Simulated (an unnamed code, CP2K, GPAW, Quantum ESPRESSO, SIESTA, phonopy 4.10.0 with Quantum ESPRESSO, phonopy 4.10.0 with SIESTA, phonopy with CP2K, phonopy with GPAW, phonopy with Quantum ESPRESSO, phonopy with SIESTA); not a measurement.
# BaTiO3 (Pm-3m): frozen phonons in the unit cell, part 3 of 4

Is this structure of BaTiO3 (Pm-3m) stable at the zone centre, and do the programs agree?

unnamed code; DFT LDA, scalar-relativistic, plane waves, PAW (first level; the others are named where they enter).

So far, highest optical zone-centre mode (no LO-TO term) (cm⁻¹): step 6 (reference phonons by linear response, LDA) 480; step 8 (force constants by phonopy, GPAW LDA) 501.

## (11) Force constants by phonopy, Quantum ESPRESSO LDA

Level of this step: DFT LDA, scalar-relativistic, plane waves, JTH PAW pseudopotentials (phonopy 4.10.0 with Quantum ESPRESSO).

Input file phonons.py:

```python
import numpy as np
import phonopy

ph = phonopy.load('phonopy_disp.yaml', produce_fc=False, is_nac=False)
f = np.load('forces.npy')
ph.forces = f - f.mean(axis=1, keepdims=True)
ph.produce_force_constants()
ph.symmetrize_force_constants()
ph.run_qpoints([[0, 0, 0]])
print('THz', np.round(ph.qpoints.frequencies[0], 3))
ph.set_irreps([0, 0, 0], degeneracy_tolerance=0.05)
ph.show_irreps()
```

Launch:

```sh
python phonons.py
```

The program printed:

```text
THz [-4.182 -4.182 -4.182 -0.     0.     0.     5.66   5.66   5.66   8.7
  8.7    8.7   14.477 14.477 14.477]

-------------------------------
  Irreducible representations
-------------------------------
q-point: [0. 0. 0.]
Point group: m-3m
Point group at q-point: m-3m

Original rotation matrices:

     1         2         3         4         5         6
 --------  --------  --------  --------  --------  --------
  1  0  0  -1  0  0   0 -1  0   0  1  0  -1  0  0   1  0  0
  0  1  0   0 -1  0   1  0  0  -1  0  0   0 -1  0   0  1  0
  0  0  1   0  0 -1   0  0  1   0  0 -1   0  0  1   0  0 -1

     7         8         9        10        11        12
 --------  --------  --------  --------  --------  --------
  0  1  0   0 -1  0   1  0  0  -1  0  0   0 -1  0   0  1  0
 -1  0  0   1  0  0   0 -1  0   0  1  0  -1  0  0   1  0  0
  0  0  1   0  0 -1   0  0 -1   0  0  1   0  0 -1   0  0  1

    13        14        15        16        17        18
 --------  --------  --------  --------  --------  --------
 -1  0  0   1  0  0   0  1  0   0 -1  0   0  0  1   0  0 -1
  0  1  0   0 -1  0   1  0  0  -1  0  0   1  0  0  -1  0  0
  0  0 -1   0  0  1   0  0 -1   0  0  1   0  1  0   0 -1  0

    19        20        21        22        23        24
 --------  --------  --------  --------  --------  --------
  0  0  1   0  0 -1   0  0  1   0  0 -1   0  0  1   0  0 -1
  0 -1  0   0  1  0  -1  0  0   1  0  0   0  1  0   0 -1  0
  1  0  0  -1  0  0   0 -1  0   0  1  0  -1  0  0   1  0  0

    25        26        27        28        29        30
 --------  --------  --------  --------  --------  --------
  0  0 -1   0  0  1   0  0 -1   0  0  1   0  0 -1   0  0  1
  1  0  0  -1  0  0   0 -1  0   0  1  0  -1  0  0   1  0  0
  0 -1  0   0  1  0  -1  0  0   1  0  0   0  1  0   0 -1  0

    31        32        33        34        35        36
 --------  --------  --------  --------  --------  --------
  0  0 -1   0  0  1   0  1  0   0 -1  0   1  0  0  -1  0  0
[...]
37        38        39        40        41        42
 --------  --------  --------  --------  --------  --------
[...]
43        44        45        46        47        48
 --------  --------  --------  --------  --------  --------
[...]
Transformation matrix:

 1.000  0.000  0.000
 0.000  1.000  0.000
 0.000  0.000  1.000

Rotation matrices after transformation matrix:

     E         i        C4        S4       C4^2       sgh
 --------  --------  --------  --------  --------  --------
[...]
C4        S4       C4^2       sgh       C2        sgd
 --------  --------  --------  --------  --------  --------
[...]
C4^2       sgh       C2        sgd       C3        S6
 --------  --------  --------  --------  --------  --------
[...]
C2        sgd       C3        S6        C4        S4
 --------  --------  --------  --------  --------  --------
[...]
C3        S6        C2        sgd       C3        S6
 --------  --------  --------  --------  --------  --------
[...]
C4        S4        C3        S6        C4        S4
 --------  --------  --------  --------  --------  --------
[...]
0  1  0   0 -1  0   0  0  1   0  0 -1   0  0  1   0  0 -1
  1  0  0  -1  0  0   1  0  0  -1  0  0   0 -1  0   0  1  0

    C3        S6        C2        sgd       C3        S6
 --------  --------  --------  --------  --------  --------
  0 -1  0   0  1  0  -1  0  0   1  0  0   0 -1  0   0  1  0
  0  0  1   0  0 -1   0  0  1   0  0 -1   0  0 -1   0  0  1
 -1  0  0   1  0  0   0  1  0   0 -1  0   1  0  0  -1  0  0

    C2        sgd       C3        S6        C4        S4
 --------  --------  --------  --------  --------  --------
 -1  0  0   1  0  0   0  1  0   0 -1  0   1  0  0  -1  0  0
  0  0 -1   0  0  1   0  0 -1   0  0  1   0  0 -1   0  0  1
  0 -1  0   0  1  0  -1  0  0   1  0  0   0  1  0   0 -1  0

Character table:

  1 (  -4.182): T1u
    ( 3,   0.0) ( 3, 180.0) ( 1,   0.0) ( 1, 180.0) ( 1, 180.0) ( 1,   0.0)
    ( 1,   0.0) ( 1, 180.0) ( 1, 180.0) ( 1,   0.0) ( 1, 180.0) ( 1,   0.0)
    ( 1, 180.0) ( 1,   0.0) ( 1, 180.0) ( 1,   0.0) ( 0,   0.0) ( 0,   0.0)
    ( 1, 180.0) ( 1,   0.0) ( 0,   0.0) ( 0,   0.0) ( 1,   0.0) ( 1, 180.0)
    ( 0,   0.0) ( 0,   0.0) ( 1, 180.0) ( 1,   0.0) ( 0,   0.0) ( 0,   0.0)
    ( 1,   0.0) ( 1, 180.0) ( 0,   0.0) ( 0,   0.0) ( 1,   0.0) ( 1, 180.0)
    ( 0,   0.0) ( 0,   0.0) ( 1, 180.0) ( 1,   0.0) ( 0,   0.0) ( 0,   0.0)
    ( 1, 180.0) ( 1,   0.0) ( 0,   0.0) ( 0,   0.0) ( 1,   0.0) ( 1, 180.0)

  4 (  -0.000): T1u
    ( 3,   0.0) ( 3, 180.0) ( 1,   0.0) ( 1, 180.0) ( 1, 180.0) ( 1,   0.0)
    ( 1,   0.0) ( 1, 180.0) ( 1, 180.0) ( 1,   0.0) ( 1, 180.0) ( 1,   0.0)
    ( 1, 180.0) ( 1,   0.0) ( 1, 180.0) ( 1,   0.0) ( 0,   0.0) ( 0,   0.0)
    ( 1, 180.0) ( 1,   0.0) ( 0,   0.0) ( 0,   0.0) ( 1,   0.0) ( 1, 180.0)
    ( 0,   0.0) ( 0,   0.0) ( 1, 180.0) ( 1,   0.0) ( 0,   0.0) ( 0,   0.0)
    ( 1,   0.0) ( 1, 180.0) ( 0,   0.0) ( 0,   0.0) ( 1,   0.0) ( 1, 180.0)
    ( 0,   0.0) ( 0,   0.0) ( 1, 180.0) ( 1,   0.0) ( 0,   0.0) ( 0,   0.0)
    ( 1, 180.0) ( 1,   0.0) ( 0,   0.0) ( 0,   0.0) ( 1,   0.0) ( 1, 180.0)

  7 (   5.660): T1u
[...]
10 (   8.700): T2u
[...]
13 (  14.477): T1u
    ( 3,   0.0) ( 3, 180.0) ( 1,   0.0) ( 1, 180.0) ( 1, 180.0) ( 1,   0.0)
    ( 1,   0.0) ( 1, 180.0) ( 1, 180.0) ( 1,   0.0) ( 1, 180.0) ( 1,   0.0)
    ( 1, 180.0) ( 1,   0.0) ( 1, 180.0) ( 1,   0.0) ( 0,   0.0) ( 0,   0.0)
    ( 1, 180.0) ( 1,   0.0) ( 0,   0.0) ( 0,   0.0) ( 1,   0.0) ( 1, 180.0)
    ( 0,   0.0) ( 0,   0.0) ( 1, 180.0) ( 1,   0.0) ( 0,   0.0) ( 0,   0.0)
    ( 1,   0.0) ( 1, 180.0) ( 0,   0.0) ( 0,   0.0) ( 1,   0.0) ( 1, 180.0)
    ( 0,   0.0) ( 0,   0.0) ( 1, 180.0) ( 1,   0.0) ( 0,   0.0) ( 0,   0.0)
    ( 1, 180.0) ( 1,   0.0) ( 0,   0.0) ( 0,   0.0) ( 1,   0.0) ( 1, 180.0)
```

Worked out from the results:

```yaml
highest_optical_zone_centre_mode_no_lo_to_term: 482.9 cm⁻¹
lowest_optical_zone_centre_mode: -139.5 cm⁻¹
```

No LO-TO term; unit eigenvectors of the mass-weighted matrix. The modes at Γ (shares of kinetic energy by element, %) (negative means imaginary):

| mode | frequency (cm⁻¹) | symmetry | Ba % | Ti % | O % |
| --- | --- | --- | --- | --- | --- |
| 1 | -139.5 | T1u | 0 | 47 | 53 |
| 2 | -139.5 | T1u | 0 | 47 | 53 |
| 3 | -139.5 | T1u | 0 | 47 | 53 |
| 4 | 0.0 | T1u | 59 | 21 | 21 |
| 5 | 0.0 | T1u | 59 | 21 | 21 |
| 6 | 0.0 | T1u | 59 | 21 | 21 |
| 7 | 188.8 | T1u | 41 | 31 | 28 |
| 8 | 188.8 | T1u | 41 | 31 | 28 |
| 9 | 188.8 | T1u | 41 | 31 | 28 |
| 10 | 290.2 | T2u | 0 | 0 | 100 |
| 11 | 290.2 | T2u | 0 | 0 | 100 |
| 12 | 290.2 | T2u | 0 | 0 | 100 |
| 13 | 482.9 | T1u | 0 | 2 | 98 |
| 14 | 482.9 | T1u | 0 | 2 | 98 |
| 15 | 482.9 | T1u | 0 | 2 | 98 |

The highest optical mode goes from 480 cm⁻¹ in the first level to 483 cm⁻¹ in the same cell.

## (12) Side by side: unnamed-code LDA and Quantum ESPRESSO LDA JTH PAW 50

Worked out from the results:

```yaml
root_mean_square_difference: 11.62 cm⁻¹
largest_difference: 20.2 cm⁻¹
```

Optical modes, paired by symmetry label. Frequencies side by side, by row:

| q (reciprocal lattice) | mode | unnamed-code LDA (cm⁻¹) | Quantum ESPRESSO LDA JTH PAW 50 (cm⁻¹) |
| --- | --- | --- | --- |
| 0 0 0 | 1 | -159.7 | -139.5 |
| 0 0 0 | 2 | -159.7 | -139.5 |
| 0 0 0 | 3 | -159.7 | -139.5 |
| 0 0 0 | 7 | 180.6 | 188.8 |
| 0 0 0 | 8 | 180.6 | 188.8 |
| 0 0 0 | 9 | 180.6 | 188.8 |
| 0 0 0 | 10 | 282.8 | 290.2 |
| 0 0 0 | 11 | 282.8 | 290.2 |
| 0 0 0 | 12 | 282.8 | 290.2 |
| 0 0 0 | 13 | 479.7 | 482.9 |
| 0 0 0 | 14 | 479.7 | 482.9 |
| 0 0 0 | 15 | 479.7 | 482.9 |

The largest difference on the solved modes is 20.2 cm⁻¹, 4.2 % of the first level's highest frequency, on a mode that goes from 160i to 140i cm⁻¹.

## (13) Displaced cells, SIESTA LDA DZP

Strictly confined atomic orbitals (DZP) keep the basis small; forces then carry an error of the basis and a ripple from the real-space grid.

This step: DFT LDA, numerical atomic orbitals (DZP), PseudoDojo norm-conserving pseudopotentials converted to PSML (SIESTA 5.4.2).

Input file forces.py:

```python
import os
import numpy as np
from ase.io import read, write
from ase.units import Rydberg
from ase.calculators.siesta import Siesta
from ase.calculators.siesta.parameters import Species
from glob import glob

def calculator(label):
    return Siesta(label='siesta', directory=label, command='mpirun -n 4 siesta < PREFIX.fdf > PREFIX.out', xc='PW92', basis_set='DZP',
                  energy_shift=0.02 * Rydberg, mesh_cutoff=800 * Rydberg, spin='non-polarized', pseudo_path=os.path.abspath('pseudo'), symlink_pseudos=True,
                  species=[Species(symbol=e, basis_set='DZP', pseudopotential=e + '.psml') for e in ['Ba', 'Ti', 'O']],
                  fdf_arguments={'kgrid.MonkhorstPack': ['6 0 0 0.0', '0 6 0 0.0', '0 0 6 0.0'], 'SCF.DM.Tolerance': 1e-6, 'MaxSCFIterations': 200, 'SCF.MustConverge': True,
                                 'ElectronicTemperature': '0.01 eV', 'SCF.Mixer.Weight': 0.2, 'SCF.Mixer.History': 8, 'Diag.ParallelOverK': True,
                                 'Grid.CellSampling': ['0.5 0.5 0.0', '0.5 0.0 0.5', '0.0 0.5 0.5']})

forces = []
for name in sorted(glob('POSCAR-*')):
    atoms = read(name, format='vasp')
    atoms.calc = calculator(name.replace('POSCAR', 'disp'))
    forces.append(atoms.get_forces())
    print(name, 'energy', round(atoms.get_potential_energy(), 6), 'eV  largest force', round(float(abs(forces[-1]).max()), 5), 'eV/A', flush=True)
np.save('forces.npy', np.array(forces))
```

Input file POSCAR:

```
Ba Ti O 
 1.0000000000000000
     3.9345182367053648    0.0000000000000000    0.0000000000000000
     0.0000000000000000    3.9345182367053648    0.0000000000000000
     0.0000000000000000    0.0000000000000000    3.9345182367053648
 Ba  Ti  O  
   1   1   3
Direct
  0.5000000000000000  0.5000000000000000  0.5000000000000000
  0.0000000000000000  0.0000000000000000 -0.0000000000000000
  0.5000000000000000 -0.0000000000000000 -0.0000000000000000
  0.0000000000000000  0.5000000000000000 -0.0000000000000000
  0.0000000000000000  0.0000000000000000  0.5000000000000000
```

Input file displace.py:

```python
import phonopy
from phonopy.interface.calculator import read_crystal_structure, write_supercells_with_displacements

cell, info = read_crystal_structure('POSCAR', interface_mode='vasp')
ph = phonopy.Phonopy(cell, supercell_matrix=[1, 1, 1], primitive_matrix='P')
ph.generate_displacements(distance=0.03)
write_supercells_with_displacements('vasp', ph.supercell, ph.supercells_with_displacements)
ph.save('phonopy_disp.yaml')
print(len(ph.supercells_with_displacements), 'displaced supercells of', len(ph.supercell), 'atoms')
```

Launch:

```sh
python displace.py
python forces.py
```

The program printed:

```text
POSCAR-001 energy -3732.73965 eV  largest force 0.31384 eV/A
POSCAR-002 energy -3732.74457 eV  largest force 0.15932 eV/A
POSCAR-003 energy -3732.741546 eV  largest force 0.13547 eV/A
```

Numbers from this step:

- net force left over, by displaced cell: 1.90e-4, 0.00105, 5.50e-4 eV/Å

The largest force components lie between 0.14 and 0.31 eV/Å.

## (14) Force constants by phonopy, SIESTA LDA DZP

phonons.py is that of step 11.

Launch:

```sh
python phonons.py
```

The program printed:

```text
THz [-6.589 -6.589 -6.589 -0.     0.     0.     6.728  6.728  6.728  9.225
  9.225  9.225 14.694 14.694 14.694]

-------------------------------
  Irreducible representations
-------------------------------
q-point: [0. 0. 0.]
Point group: m-3m
Point group at q-point: m-3m

Original rotation matrices:

     1         2         3         4         5         6
 --------  --------  --------  --------  --------  --------
  1  0  0  -1  0  0   0 -1  0   0  1  0  -1  0  0   1  0  0
  0  1  0   0 -1  0   1  0  0  -1  0  0   0 -1  0   0  1  0
  0  0  1   0  0 -1   0  0  1   0  0 -1   0  0  1   0  0 -1

     7         8         9        10        11        12
 --------  --------  --------  --------  --------  --------
[...]
13        14        15        16        17        18
 --------  --------  --------  --------  --------  --------
[...]
37        38        39        40        41        42
[...]
43        44        45        46        47        48
[...]
Transformation matrix:

 1.000  0.000  0.000
 0.000  1.000  0.000
[...]
C2        sgd       C3        S6        C4        S4
[...]
C3        S6        C2        sgd       C3        S6
[...]
C4        S4        C3        S6        C4        S4
[...]
C3        S6        C2        sgd       C3        S6
 --------  --------  --------  --------  --------  --------
[...]
C2        sgd       C3        S6        C4        S4
 --------  --------  --------  --------  --------  --------
[...]
0  0 -1   0  0  1   0  0 -1   0  0  1   0  0 -1   0  0  1
  0 -1  0   0  1  0  -1  0  0   1  0  0   0  1  0   0 -1  0

Character table:

  1 (  -6.589): T1u
    ( 3,   0.0) ( 3, 180.0) ( 1,   0.0) ( 1, 180.0) ( 1, 180.0) ( 1,   0.0)
    ( 1,   0.0) ( 1, 180.0) ( 1, 180.0) ( 1,   0.0) ( 1, 180.0) ( 1,   0.0)
    ( 1, 180.0) ( 1,   0.0) ( 1, 180.0) ( 1,   0.0) ( 0,   0.0) ( 0,   0.0)
[...]
4 (  -0.000): T1u
[...]
7 (   6.728): T1u
[...]
10 (   9.225): T2u
[...]
13 (  14.694): T1u
[...]
( 0,   0.0) ( 0,   0.0) ( 1, 180.0) ( 1,   0.0) ( 0,   0.0) ( 0,   0.0)
    ( 1, 180.0) ( 1,   0.0) ( 0,   0.0) ( 0,   0.0) ( 1,   0.0) ( 1, 180.0)
```

Numbers from this step:

```yaml
highest_optical_zone_centre_mode_no_lo_to_term: 490.1 cm⁻¹
lowest_optical_zone_centre_mode: -219.8 cm⁻¹
```

No LO-TO term; unit eigenvectors of the mass-weighted matrix. The modes at Γ (shares of kinetic energy by element, %) (negative means imaginary):

| mode | frequency (cm⁻¹) | symmetry | Ba % | Ti % | O % |
| --- | --- | --- | --- | --- | --- |
| 1 | -219.8 | T1u | 0 | 47 | 53 |
| 2 | -219.8 | T1u | 0 | 47 | 53 |
| 3 | -219.8 | T1u | 0 | 47 | 53 |
| 4 | 0.0 | T1u | 59 | 21 | 21 |
| 5 | 0.0 | T1u | 59 | 21 | 21 |
| 6 | 0.0 | T1u | 59 | 21 | 21 |
| 7 | 224.4 | T1u | 41 | 31 | 28 |
| 8 | 224.4 | T1u | 41 | 31 | 28 |
| 9 | 224.4 | T1u | 41 | 31 | 28 |
| 10 | 307.7 | T2u | 0 | 0 | 100 |
| 11 | 307.7 | T2u | 0 | 0 | 100 |
| 12 | 307.7 | T2u | 0 | 0 | 100 |
| 13 | 490.1 | T1u | 0 | 2 | 98 |
| 14 | 490.1 | T1u | 0 | 2 | 98 |
| 15 | 490.1 | T1u | 0 | 2 | 98 |

The highest optical mode goes from 480 cm⁻¹ in the first level to 490 cm⁻¹ in the same cell.

## (15) The two compared: unnamed-code LDA and SIESTA LDA DZP

Worked out from the results:

- root-mean-square difference: 39.56 cm⁻¹
- largest difference: 60.1 cm⁻¹

Optical modes, paired by symmetry label. Frequencies side by side, by row:

| q (reciprocal lattice) | mode | unnamed-code LDA (cm⁻¹) | SIESTA LDA DZP (cm⁻¹) |
| --- | --- | --- | --- |
| 0 0 0 | 1 | -159.7 | -219.8 |
| 0 0 0 | 2 | -159.7 | -219.8 |
| 0 0 0 | 3 | -159.7 | -219.8 |
| 0 0 0 | 7 | 180.6 | 224.4 |
| 0 0 0 | 8 | 180.6 | 224.4 |
| 0 0 0 | 9 | 180.6 | 224.4 |
| 0 0 0 | 10 | 282.8 | 307.7 |
| 0 0 0 | 11 | 282.8 | 307.7 |
| 0 0 0 | 12 | 282.8 | 307.7 |
| 0 0 0 | 13 | 479.7 | 490.1 |
| 0 0 0 | 14 | 479.7 | 490.1 |
| 0 0 0 | 15 | 479.7 | 490.1 |

The largest difference on the solved modes is 60.1 cm⁻¹, 13 % of the first level's highest frequency, on a mode that goes from 160i to 220i cm⁻¹.

## (16) Forces on displaced atoms, CP2K GFN1-xTB

Extended tight binding keeps a minimal basis and fitted matrix elements, to save cost against DFT; its parameters were fitted to molecules.

This step: GFN1-xTB tight binding, periodic (CP2K 2026.2).

Input file forces.py:

```python
import os
import numpy as np
from ase.io import read, write
from ase.calculators.cp2k import CP2K
from glob import glob

INP = '''&FORCE_EVAL
 &DFT
  &QS
   METHOD xTB
   EPS_DEFAULT 1E-12
   &XTB
    GFN_TYPE 1
    DO_EWALD T
    CHECK_ATOMIC_CHARGES F
   &END
  &END
  &POISSON
   &EWALD
    EWALD_TYPE SPME
    ALPHA 1.0
    GMAX 75
   &END
  &END
  &KPOINTS
   SCHEME MONKHORST-PACK 6 6 6
   GAMMA_CENTERED T
  &END
  &SCF
   EPS_SCF 1E-6
   SCF_GUESS ATOMIC
   ADDED_MOS 10
   &DIAGONALIZATION
   &END
   &MIXING
    METHOD BROYDEN_MIXING
    ALPHA 0.2
    NBUFFER 10
   &END
   &SMEAR
    METHOD FERMI_DIRAC
    ELECTRONIC_TEMPERATURE 300
   &END
  &END
 &END
&END'''

def calculator(label):
    return CP2K(command='mpirun -n 4 cp2k.psmp -s', label=label, xc=None, basis_set=None, basis_set_file=None, potential_file=None,
                pseudo_potential=None, cutoff=None, max_scf=200, poisson_solver=None, stress_tensor=False, print_level='MEDIUM', inp=INP)

forces = []
for name in sorted(glob('POSCAR-*')):
    atoms = read(name, format='vasp')
    atoms.calc = calculator(name.replace('POSCAR', 'disp'))
    forces.append(atoms.get_forces())
    print(name, 'energy', round(atoms.get_potential_energy(), 6), 'eV  largest force', round(float(abs(forces[-1]).max()), 5), 'eV/A', flush=True)
    atoms.calc.close()
np.save('forces.npy', np.array(forces))
```

POSCAR is that of step 13.

displace.py is that of step 13.

Launch:

```sh
python displace.py
python forces.py
```

The program printed:

```text
POSCAR-001 energy -441.224771 eV  largest force 0.29229 eV/A
POSCAR-002 energy -441.22541 eV  largest force 0.26204 eV/A
POSCAR-003 energy -441.224933 eV  largest force 0.25146 eV/A
```

Worked out from the results:

```
net force left over, by displaced cell : 0, 0, 0 eV/Å
```

The largest force components lie between 0.25 and 0.29 eV/Å.

(Continued in part 4 of 4.)

[Host names and launcher messages were left out of these logs when they were recorded.]

[Logs are printed without paths, hosts, clocks, repeated set-up lines and the standing remarks that a program may print on its own settings, such as how far it seeks lower states.]

[Hosts, paths, dates, database ids (printed as entryN), source tags and the programs' standing remarks are cut or masked in the printed files.]

[This study's Quantum ESPRESSO runs used version 7.5.]
